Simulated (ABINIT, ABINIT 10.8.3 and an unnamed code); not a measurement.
**Al3BC (P6_3/mmc): Bethe-Salpeter spectra with ABINIT**

Wanted: excitons and ε₂ of Al3BC (P6_3/mmc), with cost.

Main program and level: ABINIT 10.8.3 and the unnamed code; PBEsol and many-body steps on it, plane waves.

## Step 1: Set-up

It takes space group P6_3/mmc (No. 194, hexagonal). The conventional cell has a = 3.481 Å, b = 3.481 Å, c = 11.468 Å, α = 90.00°, β = 90.00°, γ = 120.00°. Nearest to Al lie 1 C at 2.00 Å and 3 B at 2.19 Å. Nearest to Al lie 3 C at 2.01 Å. Nearest to B lie 6 Al at 2.19 Å. C has 5 Al at 2.00 to 2.01 Å nearest. Farther neighbours are not listed.

The cell and positions are those that the Materials Project relaxed with its own functionals (PBE, PBE+U or r2SCAN), kept fixed.

## Step 2: Empty states on the mesh, 3×3×1 mesh, 81 bands

This step: ABINIT 10.8.3; DFT, PBEsol, plane waves, norm-conserving pseudopotentials.

The sums over transitions need many empty states on a uniform mesh; this step solves for them.

run.abi

```
acell 3*1.0 Angstrom
rprim 
  3.481176662135 0.000000000017 0.000000000000
  -1.740588331082 3.014787424462 0.000000000000
  0.000000000000 0.000000000000 11.468372060000
ntypat 3
znucl 13 5 6
natom 10
typat 1 1 1 1 1 1 2 2 3 3
xred 
  0.666666666667 0.333333333333 0.924244960000
  0.333333333333 0.666666666667 0.075755040000
  0.333333333333 0.666666666667 0.424244960000
  0.666666666667 0.333333333333 0.575755040000
  0.000000000000 0.000000000000 0.750000000000
  0.000000000000 0.000000000000 0.250000000000
  0.000000000000 0.000000000000 0.000000000000
  0.000000000000 0.000000000000 0.500000000000
  0.333333333333 0.666666666667 0.250000000000
  0.666666666667 0.333333333333 0.750000000000
pp_dirpath "pseudos"
pseudos "Al.upf, B.upf, C.upf"
ecut 37
ngkpt 3 3 1
nshiftk 1
shiftk 0 0 0
kptopt 1
chksymbreak 0
iscf -2
irdden 1
istwfk *1
nband 81
nbdbuf 6
tolwfr 1e-09
nstep 60
prtvol 0
indata_prefix "in"
outdata_prefix "out"
tmpdata_prefix "tmp"
```

The run is started by

```
$ OMP_NUM_THREADS=1 mpirun -n 4 abinit run.abi > log
```

Numbers of over 12 decimals in the logs are rounded to 6 here.

Output:

```text
.Version 10.8.3 of ABINIT. v10.8.2 released Aug 2026.

 Symmetries : space group P6_3/m m c (#194); Bravais hP (primitive hexag.)
[... echo of the input left out ...]
== DATASET  1 ==================================================================
-   mpi_nproc: 4, omp_nthreads: 1 (-1 if OMP is not activated)
-    --> not optimal distribution: autoparal keyword recommended in input file <--

--- !DatasetInfo
iteration_state: {dtset: 1, }
dimensions: {natom: 10, nkpt: 3, mband: 81, nsppol: 1, nspinor: 1, nspden: 1, mpw: 8811, }
cutoff_energies: {ecut:  37.0, pawecutdg:  -1.0, }
[...]
1.12237    1.17020    1.18575    1.18575    1.19366    1.19366    1.20493    1.23513
   1.23513    1.29712    1.29712    1.33087    1.36526    1.36741    1.36752    1.38493
   1.38719
 prteigrs : prtvol=0 or 1, do not print more k-points.

== END DATASET(S) ==============================================================
================================================================================

 -outvars: echo values of variables after computation  --------
            nband          81
             nkpt           3
          spgroup         194
 [... the other variables as echoed above ...]

 Calculation completed.
```

The job ended after 35 s (4 MPI ranks of Arm Neoverse V1, shared host; peak memory 0.37 GiB).

Numbers from this step:

```yaml
gap: 1.055 eV
k_of_the_valence_top: 0, 0, 0
k_of_the_conduction_bottom: 0.3333, 0, 0
least_direct_gap: 1.610 eV
k_points_computed: 3
lowest_point_of_the_top_converged_band_above_the_valence_top: 25.20 eV
```

On this mesh the gap is 1.055 eV.

The density comes from a self-consistent run that is not shown.

## Step 3: Screening, 3×3×1 mesh, 75 bands, screening to 98 eV

The RPA dielectric matrix is built and inverted for each q.

This step: RPA screening on PBEsol, plane waves, norm-conserving pseudopotentials.

Changes to run.abi since step 2:

```diff
@@ -28,10 +28,11 @@
 chksymbreak 0
-iscf -2
-irdden 1
 istwfk *1
-nband 81
-nbdbuf 6
-tolwfr 1e-09
-nstep 60
-prtvol 0
+occopt 1
+irdwfk 1
+optdriver 3
+nband 75
+ecuteps 3.6
+inclvkb 2
+awtr 1
+symchi 1
 indata_prefix "in"
```

Output:

```text
.Version 10.8.3 of ABINIT. v10.8.2 released Aug 2026.

 Symmetries : space group P6_3/m m c (#194); Bravais hP (primitive hexag.)
[... echo of the input left out ...]
== DATASET  1 ==================================================================
-   mpi_nproc: 4, omp_nthreads: 1 (-1 if OMP is not activated)

--- !DatasetInfo
iteration_state: {dtset: 1, }
dimensions: {natom: 10, nkpt: 3, mband: 75, nsppol: 1, nspinor: 1, nspden: 1, mpw: 8811, }
cutoff_energies: {ecut:  37.0, pawecutdg:  -1.0, }
[...]
--------------------------------------------------------------------------------
[... chi0 elements left out ...]
 For q-point:  0.000010 0.000020 0.000030
  dielectric constant =  17.8736
  dielectric constant without local fields =  19.7959

  Average fulfillment of the sum rule on Im[epsilon] for q-point    1 :     68.79  [%]
[... wings left out ...]
  q-point number  2        q = ( 0.333333, 0.000000, 0.000000) [r.l.u.]
--------------------------------------------------------------------------------
[... chi0 elements left out ...]
  Average fulfillment of the sum rule on Im[epsilon] for q-point    2 :     65.38  [%]

 [... 1 further q-points ...]
```

Wall time 15 s (4 MPI ranks); peak memory 1 GiB.

This step gave:

```yaml
eps_infinity_with_local_fields_on_this_mesh_along_the_program_s_q_direction: 17.87
the_same_without_local_fields: 19.80
plasma_frequency: 19.15 eV
plane_waves_in_the_screening_matrix: 265
```

Local fields lower ε∞ by 10 %. On a Γ-centred mesh this coarse the value itself is usually too large, while a short band sum pulls it down.

## Step 4: Self-energy, 3×3×1 mesh, 75 bands, screening to 98 eV

The self-energy is evaluated for the states that the input lists, and the levels follow from it, in one-shot runs by the linearised quasiparticle equation.

This step: G0W0 on PBEsol, plane waves, norm-conserving pseudopotentials.

Changes to run.abi since step 3:

```diff
@@ -31,8 +31,17 @@
 irdwfk 1
-optdriver 3
+optdriver 4
 nband 75
+gwcalctyp 0
+ecutsigx 37
+symsigma 1
+nkptgw 2
+kptgw 
+  0.0000000000 0.0000000000 0.0000000000
+  0.3333333333 0.0000000000 0.0000000000
+bdgw 
+  15 18
+  15 18
 ecuteps 3.6
-inclvkb 2
-awtr 1
-symchi 1
+irdscr 1
+ppmodel 1
 indata_prefix "in"
```

Output:

```text
.Version 10.8.3 of ABINIT. v10.8.2 released Aug 2026.

 Symmetries : space group P6_3/m m c (#194); Bravais hP (primitive hexag.)
[... echo of the input left out ...]
== DATASET  1 ==================================================================
-   mpi_nproc: 4, omp_nthreads: 1 (-1 if OMP is not activated)

--- !DatasetInfo
iteration_state: {dtset: 1, }
dimensions: {natom: 10, nkpt: 3, mband: 75, nsppol: 1, nspinor: 1, nspden: 1, mpw: 8811, }
cutoff_energies: {ecut:  37.0, pawecutdg:  -1.0, }
[...]
Band     E0 <VxcDFT>   SigX SigC(E0)      Z dSigC/dE  Sig(E)    E-E0       E
[...]
17   9.042  -9.659  -5.304  -3.584   0.799  -0.252  -9.043   0.615   9.658
       18   9.511  -9.906  -5.623  -3.502   0.796  -0.256  -9.284   0.622  10.133

== END DATASET(S) ==============================================================
================================================================================

 -outvars: echo values of variables after computation  --------
           etotal      0.0000000000E+00
            nband          75
             nkpt           3
          spgroup         194
 [... the other variables as echoed above ...]

 Calculation completed.
```

Wall time 8.1 s (4 MPI ranks); peak memory 0.69 GiB.

This step gave:

```
G0W0 gap on the points computed              : 1.398 eV
starting gap on the mesh                     : 1.055 eV
k of the valence top                         : 0, 0, 0
k of the conduction bottom                   : 0.3333, 0, 0
least direct G0W0 gap on the computed points : 2.018 eV
```

The gap on the mesh goes from 1.05 eV to 1.40 eV, a correction of +0.34 eV.

The gap opens by 0.343 eV; the next steps shift the empty bands rigidly by 0.343 eV. The least direct G0W0 gap is 2.018 eV, so this shift leaves the direct transitions −0.06 eV off.

## Step 5: Excitons

Light makes an electron and a hole together. The Bethe-Salpeter equation adds their screened attraction and their exchange, in a window of bands around the gap.

This step: Bethe-Salpeter equation on PBEsol with a scissors shift, plane waves, norm-conserving pseudopotentials.

Changes to run.abi since step 4:

```diff
@@ -31,17 +31,17 @@
 irdwfk 1
-optdriver 4
-nband 75
-gwcalctyp 0
-ecutsigx 37
-symsigma 1
-nkptgw 2
-kptgw 
-  0.0000000000 0.0000000000 0.0000000000
-  0.3333333333 0.0000000000 0.0000000000
-bdgw 
-  15 18
-  15 18
+optdriver 99
+bs_calctype 1
+mbpt_sciss 0.343 eV
+bs_loband 6
+nband 27
+bs_exchange_term 1
+bs_coulomb_term 11
+bs_coupling 0
+bs_algorithm 1
+bs_freq_mesh 0 8 0.05 eV
+zcut 0.15 eV
 ecuteps 3.6
+ecutwfn 18.5
+inclvkb 2
 irdscr 1
-ppmodel 1
 indata_prefix "in"
```

Output:

```text
.Version 10.8.3 of ABINIT. v10.8.2 released Aug 2026.

 Symmetries : space group P6_3/m m c (#194); Bravais hP (primitive hexag.)
[... echo of the input left out ...]
== DATASET  1 ==================================================================
-   mpi_nproc: 4, omp_nthreads: 1 (-1 if OMP is not activated)

--- !DatasetInfo
iteration_state: {dtset: 1, }
dimensions: {natom: 10, nkpt: 3, mband: 27, nsppol: 1, nspinor: 1, nspden: 1, mpw: 3097, }
cutoff_energies: {ecut:  18.5, pawecutdg:  -1.0, }
electrons: {nelect:   3.20000000E+01, charge:   0.00000000E+00, occopt:   1.00000000E+00, tsmear:   1.00000000E-02, }

 Exciton: Calculation of dielectric properties by solving the Bethe-Salpeter equation
 in frequency domain and reciprocal space on a transitions basis set.
 Based on a program developed by L. Reining, V. Olevano, F. Sottile,
 S. Albrecht, and G. Onida. Incorporated in ABINIT by M. Giantomassi.

.Using double precision arithmetic ; gwpc =  8

[... cell and pseudopotentials left out ...]
--------------------------------------------------------------------------------

 ==== K-mesh for the wavefunctions ====
 Number of points in the irreducible wedge :     3
[... list of points left out ...]
 Together with 24 symmetry operations and time-reversal symmetry
 yields     9 points in the full Brillouin Zone.

 ==== Q-mesh for the screening function ====
 Number of points in the irreducible wedge :     3
[... list of points left out ...]
 Together with 24 symmetry operations and time-reversal symmetry
 yields     9 points in the full Brillouin Zone.

 vcoul_init : cutoff-mode = AUXILIARY_FUNCTION
 q-points for optical limit:   1
     1)      0.000010    0.000020    0.000030
 setmesh: FFT mesh size selected  =    15x   15x   64
          total number of points  =        14400

 ==== Fundamental parameters for the solution of the Bethe-Salpeter equation: ====
 Algorithm: Direct diagonalization.
 Dimension of the v, W matrices,  npweps  = 265
 Cutoff for the wavefunctions,    npwwfn  = 3053
 Number of k-points in the IBZ,   nkibz   = 3
 Highest empty band included,     nband   = 27
 === Spin UP ===
 Number of resonant transitions          1089
 Lowest occupied state                   6
 Highest occupied state                  16
 Lowest unoccupied state                 17
 Highest unoccupied state                27
 Minimum frequency [eV]           Emin    =   0.00
 Maximum frequency [eV]           Emax    =   8.00
 Frequency step [eV]              dE      =   0.05
 Lorentzian broadening [eV]       eta     =   0.15
 RPA L0 with KS energies and KS wavefunctions
 Scissors operator energy [eV] =          0.34
 Local fields effects (v term) included
 Excitonic effects (W term) included
 Full W_GG' included
 W is read from an external SCR file
 Resonant-only calculation (Hermitian case)

 Calculating epsilon_Macro(q-->0,w), along the following directions:
 q = (  0.906725  0.000000  0.000000) [r.l.u.]
 q = (  0.000000  0.906725  0.000000) [r.l.u.]
 q = (  0.000000  0.000000  3.449219) [r.l.u.]
 q = (  1.046996 -0.523498  0.000000) [r.l.u.]
 q = (  0.000000  0.906725  0.000000) [r.l.u.]
 q = (  0.000000  0.000000  3.449219) [r.l.u.]
 Number of electrons calculated from density =   31.9959; Expected =   32.0000
 average of density, n =  0.039393
 r_s =    1.8232
 omega_plasma =   19.1453 [eV]

. Writing resonant excitonic Hamiltonian on file out_BSR; file size=   0.01 [Gb].
 Direct diagonalization of the resonant excitonic Hamiltonian, Matrix size= 1089
. Using LAPACK sequential version.
 Excitonic eigenvalues in eV up to n=   32
   1.76492   1.76493   1.89832   1.89834   2.33809   2.33810   2.33889   2.41114
   2.44730   2.44730   2.45479   2.46301   2.46303   2.46919   2.46926   2.78877
   2.78998   2.79622   2.79631   2.82835   2.89859   2.89878   2.90022   2.90024
   2.90503   2.97033   2.97493   2.97499   2.98567   2.98580   2.98692   3.01266

 First excitonic eigenvalue=    1.76 [eV]
 Last  excitonic eigenvalue=   24.67 [eV]

 GW  direct gap       1.95  0.00 [eV]
 EXC direct gap       1.76  0.00 [eV]
 EXC binding energy   0.19  0.00 [eV]

 Excitonic eigenvalues up to the GW energy gap [eV]
  1 (  1.76  0.00)
  2 (  1.76  0.00)
  3 (  1.90  0.00)
  4 (  1.90  0.00)

 Macroscopic dielectric function:
 omega [eV] <KS_RPA_nlf>  <GW_RPA_nlf>  <BSE>
   0.0000  19.2117   0.0000  17.6184   0.0000  19.8914   0.0000
   0.0500  19.2157   0.0243  17.6213   0.0175  19.8957   0.0263
   0.1000  19.2277   0.0488  17.6300   0.0351  19.9087   0.0526
   0.1500  19.2479   0.0734  17.6445   0.0527  19.9304   0.0792
   0.2000  19.2761   0.0983  17.6648   0.0705  19.9610   0.1061
   0.2500  19.3126   0.1236  17.6911   0.0885  20.0004   0.1334
   0.3000  19.3575   0.1493  17.7233   0.1068  20.0489   0.1612
   0.3500  19.4110   0.1757  17.7617   0.1254  20.1066   0.1896
   0.4000  19.4733   0.2028  17.8062   0.1444  20.1738   0.2188
   0.4500  19.5446   0.2308  17.8571   0.1638  20.2508   0.2489

 Writing KS-RPA macroscopic dielectric function without local fields to file: out_RPA_NLF_MDF
 Writing GW-RPA macroscopic dielectric function without local fields to file: out_GW_NLF_MDF
 Writing EXC Macroscopic dielectric function to file: out_EXC_MDF

== END DATASET(S) ==============================================================
================================================================================

 -outvars: echo values of variables after computation  --------
           etotal      0.0000000000E+00
            nband          27
             nkpt           3
          spgroup         194
 [... the other variables as echoed above ...]

 Calculation completed.
```

Wall time 36 s (4 MPI ranks); peak memory 0.44 GiB.

Numbers from this step:

| Quantity | Value |
| --- | --- |
| direct gap of the transition levels | 1.953 eV |
| transitions in the window | 1089 |
| first strong exciton (over a fiftieth of the strongest listed) | 1.765 eV |
| lowest state | 1.765 eV |
| binding of the lowest state below the direct gap | 0.1882 eV |
| Coulomb term of one mesh cell | 0.2228 eV |

The binding is 0.84 times the screened Coulomb term of one mesh cell (0.22 eV), so it is not shown settled.

The lowest state lies at 1.765 eV, 0.188 eV under the direct gap.

Lines within 3 meV are set at the lowest of them, and the highest group, which the list may cut short, is left out. Exciton lines, with heights relative to the strongest:

```csv
position (eV),lines merged,"oscillator strength, relative"
1.765,2,7.0
1.898,2,0.0
2.338,3,100
2.411,1,56
2.447,2,0.0
2.455,1,0.0
2.463,2,0.0
2.469,2,0.0
```

The ε₂ has structure finer than the step of the table below, so its rows give means over 0.25 eV, whole bins alone (the curve runs from 0 to 7.95 eV). Peaks (eV: height): BSE 2.350: 29.1, 2.800: 29.7, 3.850: 66.3, 5.700: 16.8; no electron-hole interaction 2.600: 22.0, 3.000: 25.7, 4.200: 56.0, 6.000: 22.3; Kohn-Sham, no shift 2.250: 21.9, 2.700: 25.6, 3.850: 56.2, 5.650: 22.2.

Mean over the three Cartesian directions of q; broadening 0.15 eV; transition window only. Limits: finite bands, cutoff and mesh; coarse k mesh; exciton not shown settled in the k mesh. ε₂ against photon energy; means over each step:

```csv
photon energy (eV),BSE,no electron-hole interaction,"Kohn-Sham, no shift"
0.25,0.134,0.0889,0.124
0.50,0.282,0.184,0.261
0.75,0.461,0.295,0.429
1.00,0.703,0.433,0.660
1.25,1.08,0.624,1.05
1.50,1.86,0.924,1.92
1.75,3.63,1.55,3.14
2.00,6.43,2.69,7.56
2.25,20.1,5.02,18.9
2.50,23.0,15.7,17.8
2.75,25.8,17.4,21.6
3.00,18.2,22.7,12.0
3.25,19.1,14.2,19.5
3.50,38.6,14.7,31.2
3.75,56.5,28.2,45.1
4.00,43.4,37.3,44.1
4.25,24.5,49.7,33.5
4.50,20.7,35.4,22.7
4.75,12.3,28.9,14.2
5.00,10.6,15.2,10.6
5.25,8.05,12.6,8.89
5.50,10.7,8.36,15.5
5.75,14.9,12.3,19.6
6.00,11.0,20.2,14.7
6.25,9.64,16.2,11.5
6.50,9.01,11.9,13.9
6.75,11.2,13.3,12.0
7.00,7.70,13.2,6.80
7.25,4.14,8.82,4.02
7.50,2.74,4.77,3.48
7.75,3.06,3.33,3.85
```

## Step 6: Triplet (no exchange term)

Changes to run.abi since step 5:

```diff
@@ -34,5 +34,5 @@
 mbpt_sciss 0.343 eV
-bs_loband 6
-nband 27
-bs_exchange_term 1
+bs_loband 8
+nband 21
+bs_exchange_term 0
 bs_coulomb_term 11
@@ -40,3 +40,3 @@
 bs_algorithm 1
-bs_freq_mesh 0 8 0.05 eV
+bs_freq_mesh 0 6 0.05 eV
 zcut 0.15 eV
```

Output:

```text
.Version 10.8.3 of ABINIT. v10.8.2 released Aug 2026.

 Symmetries : space group P6_3/m m c (#194); Bravais hP (primitive hexag.)
[... echo of the input left out ...]
== DATASET  1 ==================================================================
-   mpi_nproc: 4, omp_nthreads: 1 (-1 if OMP is not activated)

--- !DatasetInfo
iteration_state: {dtset: 1, }
dimensions: {natom: 10, nkpt: 3, mband: 21, nsppol: 1, nspinor: 1, nspden: 1, mpw: 3097, }
cutoff_energies: {ecut:  18.5, pawecutdg:  -1.0, }
electrons: {nelect:   3.20000000E+01, charge:   0.00000000E+00, occopt:   1.00000000E+00, tsmear:   1.00000000E-02, }

 Exciton: Calculation of dielectric properties by solving the Bethe-Salpeter equation
 in frequency domain and reciprocal space on a transitions basis set.
 Based on a program developed by L. Reining, V. Olevano, F. Sottile,
 S. Albrecht, and G. Onida. Incorporated in ABINIT by M. Giantomassi.

.Using double precision arithmetic ; gwpc =  8

[... cell and pseudopotentials left out ...]
--------------------------------------------------------------------------------

 ==== K-mesh for the wavefunctions ====
 Number of points in the irreducible wedge :     3
[... list of points left out ...]
 Together with 24 symmetry operations and time-reversal symmetry
 yields     9 points in the full Brillouin Zone.

 ==== Q-mesh for the screening function ====
 Number of points in the irreducible wedge :     3
[... list of points left out ...]
 Together with 24 symmetry operations and time-reversal symmetry
 yields     9 points in the full Brillouin Zone.

 vcoul_init : cutoff-mode = AUXILIARY_FUNCTION
 q-points for optical limit:   1
     1)      0.000010    0.000020    0.000030
 setmesh: FFT mesh size selected  =    15x   15x   64
[...]
Number of electrons calculated from density =   31.9959; Expected =   32.0000
 average of density, n =  0.039393
 r_s =    1.8232
 omega_plasma =   19.1453 [eV]

. Writing resonant excitonic Hamiltonian on file out_BSR; file size=   0.00 [Gb].
 Direct diagonalization of the resonant excitonic Hamiltonian, Matrix size= 405
. Using LAPACK sequential version.
 Excitonic eigenvalues in eV up to n=   32
   1.74450   1.74450   1.88226   1.88227   2.29350   2.29351   2.30673   2.32321
   2.42404   2.42409   2.44105   2.44106   2.45296   2.45299   2.45451   2.72238
   2.72687   2.72689   2.74938   2.82884   2.87100   2.87879   2.87883   2.89641
   2.89644   2.90580   2.90785   2.90792   2.94768   2.95330   2.97268   2.97274

 First excitonic eigenvalue=    1.74 [eV]
 Last  excitonic eigenvalue=    9.41 [eV]

 GW  direct gap       1.95  0.00 [eV]
 EXC direct gap       1.74  0.00 [eV]
 EXC binding energy   0.21  0.00 [eV]

 Excitonic eigenvalues up to the GW energy gap [eV]
  1 (  1.74  0.00)
  2 (  1.74  0.00)
  3 (  1.88  0.00)
  4 (  1.88  0.00)

 Macroscopic dielectric function:
 omega [eV] <KS_RPA_nlf>  <GW_RPA_nlf>  <BSE>
   0.0000  17.0430   0.0000  15.5691   0.0000  18.2570   0.0000
   0.0500  17.0468   0.0233  15.5719   0.0167  18.2617   0.0284
   0.1000  17.0584   0.0468  15.5801   0.0334  18.2757   0.0570
[...]
0.4000  17.2939   0.1947  15.7481   0.1376  18.5628   0.2379
   0.4500  17.3623   0.2216  15.7966   0.1562  18.6464   0.2711

 Writing KS-RPA macroscopic dielectric function without local fields to file: out_RPA_NLF_MDF
 Writing GW-RPA macroscopic dielectric function without local fields to file: out_GW_NLF_MDF
 Writing EXC Macroscopic dielectric function to file: out_EXC_MDF

== END DATASET(S) ==============================================================
================================================================================

 -outvars: echo values of variables after computation  --------
           etotal      0.0000000000E+00
            nband          21
             nkpt           3
          spgroup         194
 [... the other variables as echoed above ...]

 Calculation completed.
```

It took 10 s on 4 MPI ranks; peak memory 0.42 GiB; 41 s of CPU time.

The lowest triplet lies at 1.744 eV; without spin-orbit coupling triplets are dark, so no spectrum is read.

(Part 1 of 3 ends here.)

[Paths, hosts, dates, memory and timing lines, banners, echoed tables and standing remarks are left out of the program output.]

[Logs are printed without paths, hosts, clocks, repeated set-up lines and the standing remarks that a program may print on its own settings, such as how far it seeks lower states.]

[Runs of the session that timed out or met a known fault of the program may be left out.]

[Hosts, paths, dates, database ids (printed as entryN), source tags and the programs' standing remarks are cut or masked in the printed files.]

[G0W0 gaps are taken among the corrected bands and points alone; a level outside them can change the order at an edge.]

[Where the unnamed code stands beside ABINIT at settings called matched, ABINIT's density can come from a denser mesh and the files from another edition; pairs whose starting gaps differed by over 0.03 eV were left out, so agreement reads better than it is.]
